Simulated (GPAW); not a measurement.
## CaF2 (Fluorite): optical spectrum from first principles

Wanted: where CaF2 (Fluorite) starts to absorb, how strongly, and its refractive index.

Method: DFT, PBE, plane-wave PAW (GPAW data sets), scalar-relativistic, RPA, optical limit, in GPAW 26.7.0.

**1. The structure**

It takes space group Fm-3m (No. 225, cubic). Conventional cell: a = 5.462 Å, b = 5.462 Å, c = 5.462 Å, α = 90.00°, β = 90.00°, γ = 90.00°. Nearest to Ca lie 8 F at 2.37 Å. F has 4 Ca at 2.37 Å nearest. Farther neighbours and most contacts between anions are not listed.

As a file:

```xyz
3
Lattice="0.0000 2.7310 2.7310 2.7310 0.0000 2.7310 2.7310 2.7310 0.0000" Properties=species:S:1:pos:R:3 pbc="T T T"
Ca    0.0000    0.0000    0.0000
F     4.0965    4.0965    4.0965
F     1.3655    1.3655    1.3655
```

**2. Dielectric function, RPA**

Local fields let the induced charge screen the field inside the cell, which as a rule lowers ε, most along directions where the density is uneven.

Input file df.py:

```python
from gpaw.response.df import DielectricFunction

df = DielectricFunction('full.gpw', frequencies={'type': 'nonlinear', 'domega0': 0.03, 'omega2': 8},
                        ecut=50,
                        eta=0.12,
                        nbands=37,
                        txt='df.txt')
for direction in ['x', 'z']:
    df.get_dielectric_function(xc='RPA', direction=direction, filename=f'df_{direction}.csv')
```

Command:

```console
OMP_NUM_THREADS=1 python df.py
```

Numbers of over 12 decimals in the logs are rounded to 6 here.

Output:

```text
Using integrator: PointIntegrator
NonLinearFrequencyDescriptor(from 0.000 to 77.231 eV, 516 points)
Nonperiodic BCs:  [False False False]
Using integrator: PointIntegrator
NonLinearFrequencyDescriptor(from 0.000 to 77.231 eV, 516 points)
Nonperiodic BCs:  [False False False]

Calculating chi0 body with:
    Ground state adapter containing:
    Number of spins: 1
    Number of kpoints: 729
    Number of irreducible kpoints: 35
    Number of completely occupied states: 12
    Number of partially occupied states: 12

    Linear response parametrization:
    q_c: [0.0, 0.0, 0.0]
    Number of frequency points: 516
    Planewave cutoff: 50.0
    Number of bands: 37
    Number of planewaves: 27
    Broadening (eta): 0.12

Integrating chi0 body.

Symmetries of q_c:
    Direct symmetries (Uq -> q): 48
    Indirect symmetries (TUq -> q): 0
In total 48 allowed symmetries.

35 groups of equivalent kpoints. 95.198903% reduction.

Integral kind: spectral function

Calculating chi0 optical extensions with:
    Ground state adapter containing:
    Number of spins: 1
    Number of kpoints: 729
    Number of irreducible kpoints: 35
    Number of completely occupied states: 12
    Number of partially occupied states: 12

    Linear response parametrization:
    Number of frequency points: 516
    Planewave cutoff: 50.0
    Number of bands: 37
    Number of planewaves: 27
    Broadening (eta): 0.12
Integrating chi0 head and wings.

Symmetries of q_c:
    Direct symmetries (Uq -> q): 48
    Indirect symmetries (TUq -> q): 0
In total 48 allowed symmetries.

35 groups of equivalent kpoints. 95.198903% reduction.

Integral kind: spectral function wings
```

The job ended after 8.5 s (1 thread of Arm Neoverse V1, shared host; peak memory 0.21 GiB).

Read-outs, printed or worked out from the files:

| Quantity | Value |
| --- | --- |
| electronic dielectric constant ε∞, mean over x, y and z (by symmetry where fewer were run) | 2.185 |

Some rows of df_x.csv (energy; Re and Im without local fields; Re and Im with them):

```text
0.000000, 2.294200, -0.000000, 2.185039, -0.000000
0.429336, 2.295621, 0.000796, 2.186367, 0.000744
0.878195, 2.300176, 0.001645, 2.190623, 0.001537
1.347938, 2.308407, 0.002571, 2.198314, 0.002403
1.840057, 2.321043, 0.003608, 2.210125, 0.003373
2.356191, 2.339079, 0.004805, 2.226990, 0.004494
2.898142, 2.363913, 0.006234, 2.250225, 0.005834
3.467895, 2.397568, 0.008008, 2.281736, 0.007501
4.067647, 2.443102, 0.010319, 2.324409, 0.009676
4.699832, 2.505393, 0.013513, 2.382854, 0.012687
5.367152, 2.592848, 0.018296, 2.465035, 0.017207
6.072622, 2.721779, 0.026390, 2.586447, 0.024885
6.819608, 2.931712, 0.044033, 2.784896, 0.041755
7.611886, 3.344824, 0.166279, 3.177695, 0.161803
8.453705, 3.817446, 0.539519, 3.605657, 0.522035
9.349861, 5.008367, 1.469120, 4.639448, 1.311244
10.305790, 2.533790, 4.080311, 2.597312, 3.904014
11.327680, 0.389103, 2.753261, 0.297129, 2.680736
12.422601, -0.456003, 1.726060, -0.479865, 1.744236
13.598673, 0.567352, 0.389348, 0.461293, 0.389102
```

Sum at mesh points, not converged in k; values under the direct gap are tails of Lorentzian lines. The Im ε, E ∥ x or z by photon energy; read off at these points:

photon energy (eV), Im ε, E ∥ x or z and a bar:
```
     0.00       0.00 
     0.50       0.00 
     1.00       0.00 
     1.50       0.00 
     2.00       0.00 
     2.50       0.00 
     3.00       0.01 
     3.50       0.01 
     4.00       0.01 
     4.50       0.01 
     5.00       0.01 
     5.50       0.02 
     6.00       0.02 
     6.50       0.03 
     7.00       0.05 
     7.50       0.14 #
     8.00       0.50 ###
     8.50       0.61 ####
     9.00       0.68 #####
     9.50       1.82 ############
    10.00       3.84 ##########################
    10.17       4.45 ##############################
    10.50       4.38 #############################
    10.66       4.49 ##############################
    11.00       3.33 ######################
    11.50       2.52 #################
    12.00       2.04 ##############
    12.50       1.46 ##########
    13.00       0.73 #####
    13.50       0.48 ###
```

The reflectivity at normal incidence, E ∥ x or z has structure finer than the step of the table below, so its rows give means over 0.5 eV, whole bins alone (the curve runs from 0 to 14.0 eV). Peaks (eV: height): 10.81: 25.0, 12.59: 28.0.

Sum at mesh points, not converged in k. The reflectivity at normal incidence, E ∥ x or z by photon energy; means over each step:

```
photon energy (eV)  reflectivity at normal incidence, E ∥ x or z (%)
               0.5                                              3.73
               1.0                                              3.75
               1.5                                              3.79
               2.0                                              3.85
               2.5                                              3.93
               3.0                                              4.02
               3.5                                              4.15
               4.0                                              4.30
               4.5                                              4.48
               5.0                                              4.72
               5.5                                              5.01
               6.0                                              5.38
               6.5                                              5.88
               7.0                                              6.59
               7.5                                              7.71
               8.0                                              8.56
               8.5                                              9.78
               9.0                                              11.1
               9.5                                              15.7
              10.0                                              20.0
              10.5                                              21.9
              11.0                                              23.1
              11.5                                              19.7
              12.0                                              18.3
              12.5                                              25.7
              13.0                                              15.9
              13.5                                              5.57
```

Sum at mesh points, not converged in k; values under the direct gap are tails of Lorentzian lines. Im ε, E ∥ x or z against photon energy; read off at these points:

```
photon energy (eV)  without local fields  with local fields
              0.00                     0                  0
              0.50                9.3e-4             8.7e-4
              1.00               0.00188            0.00176
              1.50               0.00288            0.00269
              2.00               0.00397            0.00371
              2.50               0.00516            0.00483
              3.00               0.00653            0.00611
              3.50               0.00812            0.00761
              4.00                0.0100            0.00940
              4.50                0.0124             0.0116
              5.00                0.0154             0.0145
              5.50                0.0195             0.0184
              6.00                0.0253             0.0239
              6.50                0.0345             0.0326
              7.00                0.0523             0.0497
              7.50                 0.140              0.136
              8.00                 0.506              0.501
              8.50                 0.632              0.612
              9.00                 0.712              0.677
              9.50                  2.07               1.82
             10.00                  4.23               3.84
             10.10                  4.78               4.45
             10.50                  4.50               4.38
             10.66                  4.54               4.49
             11.00                  3.31               3.33
             11.50                  2.60               2.52
             12.00                  2.16               2.04
             12.50                  1.45               1.46
             13.00                 0.732              0.734
             13.50                 0.476              0.477
```

The loss function −Im 1/ε at q → 0, E ∥ x or z has structure finer than the step of the table below, so its rows give means over 0.5 eV, whole bins alone (the curve runs from 0 to 14.0 eV). Peaks (eV: height): 13.17: 1.71.

Sum at mesh points, not converged in k; values under the direct gap are tails of Lorentzian lines. Loss function −Im 1/ε at q → 0, E ∥ x or z against energy loss; means over each step:

energy loss (eV), loss function −Im 1/ε at q → 0, E ∥ x or z and a bar:
```
      0.5       0.00 
      1.0       0.00 
      1.5       0.00 
      2.0       0.00 
      2.5       0.00 
      3.0       0.00 
      3.5       0.00 
      4.0       0.00 
      4.5       0.00 
      5.0       0.00 
      5.5       0.00 
      6.0       0.00 
      6.5       0.00 
      7.0       0.01 
      7.5       0.01 
      8.0       0.04 #
      8.5       0.05 #
      9.0       0.05 #
      9.5       0.07 #
     10.0       0.13 ###
     10.5       0.19 ####
     11.0       0.29 ######
     11.5       0.40 ########
     12.0       0.47 ##########
     12.5       0.68 ##############
     13.0       1.41 ##############################
     13.5       1.12 ########################
```

From ε follow the optical constants at some laser and lamp lines:

```
wavelength (nm)     n      k  R (%)     1/α
           1064  1.48  0.001    3.8  122 µm
            633  1.49  0.001    3.8   41 µm
            532  1.49  0.001    3.9   28 µm
            450  1.50  0.002    4.0   20 µm
            405  1.50  0.002    4.0   15 µm
            365  1.51  0.002    4.1   12 µm
            308  1.52  0.003    4.3  7.9 µm
```

Below the direct gap, k and the depth come from the tails of the Lorentzian lines, not from transitions.

**3. Outcome**

| Property | Result |
| --- | --- |
| electronic dielectric constant ε∞, mean over x, y and z (by symmetry where fewer were run) (RPA) | 2.19 |

What this shows: At this level (PBE, RPA) CaF2 has ε∞ = 2.19 and n = 1.48 at 1550 nm. Local fields change the static value along x from 2.29 to 2.19 (-5 %). Excitons and phonon-assisted transitions are missing; PBE gaps are as a rule too small, which pulls the onset down and ε∞ up. In this version of GPAW the matrix elements of the optical limit are incomplete, which can lower ε − 1 by up to a tenth where first-row anions or d states rule, and shift it by more in d metals. The sum runs over mesh points 0.22 Å⁻¹ apart with no interpolation, so peaks are partly noise of the mesh and static values carry its error.

[Machine, clock and banner lines and Python warnings are left out of the logs.]

[Logs are printed without paths, hosts, clocks, repeated set-up lines and the standing remarks that a program may print on its own settings, such as how far it seeks lower states.]

[Hosts, paths, dates, database ids (printed as entryN), source tags and the programs' standing remarks are cut or masked in the printed files.]
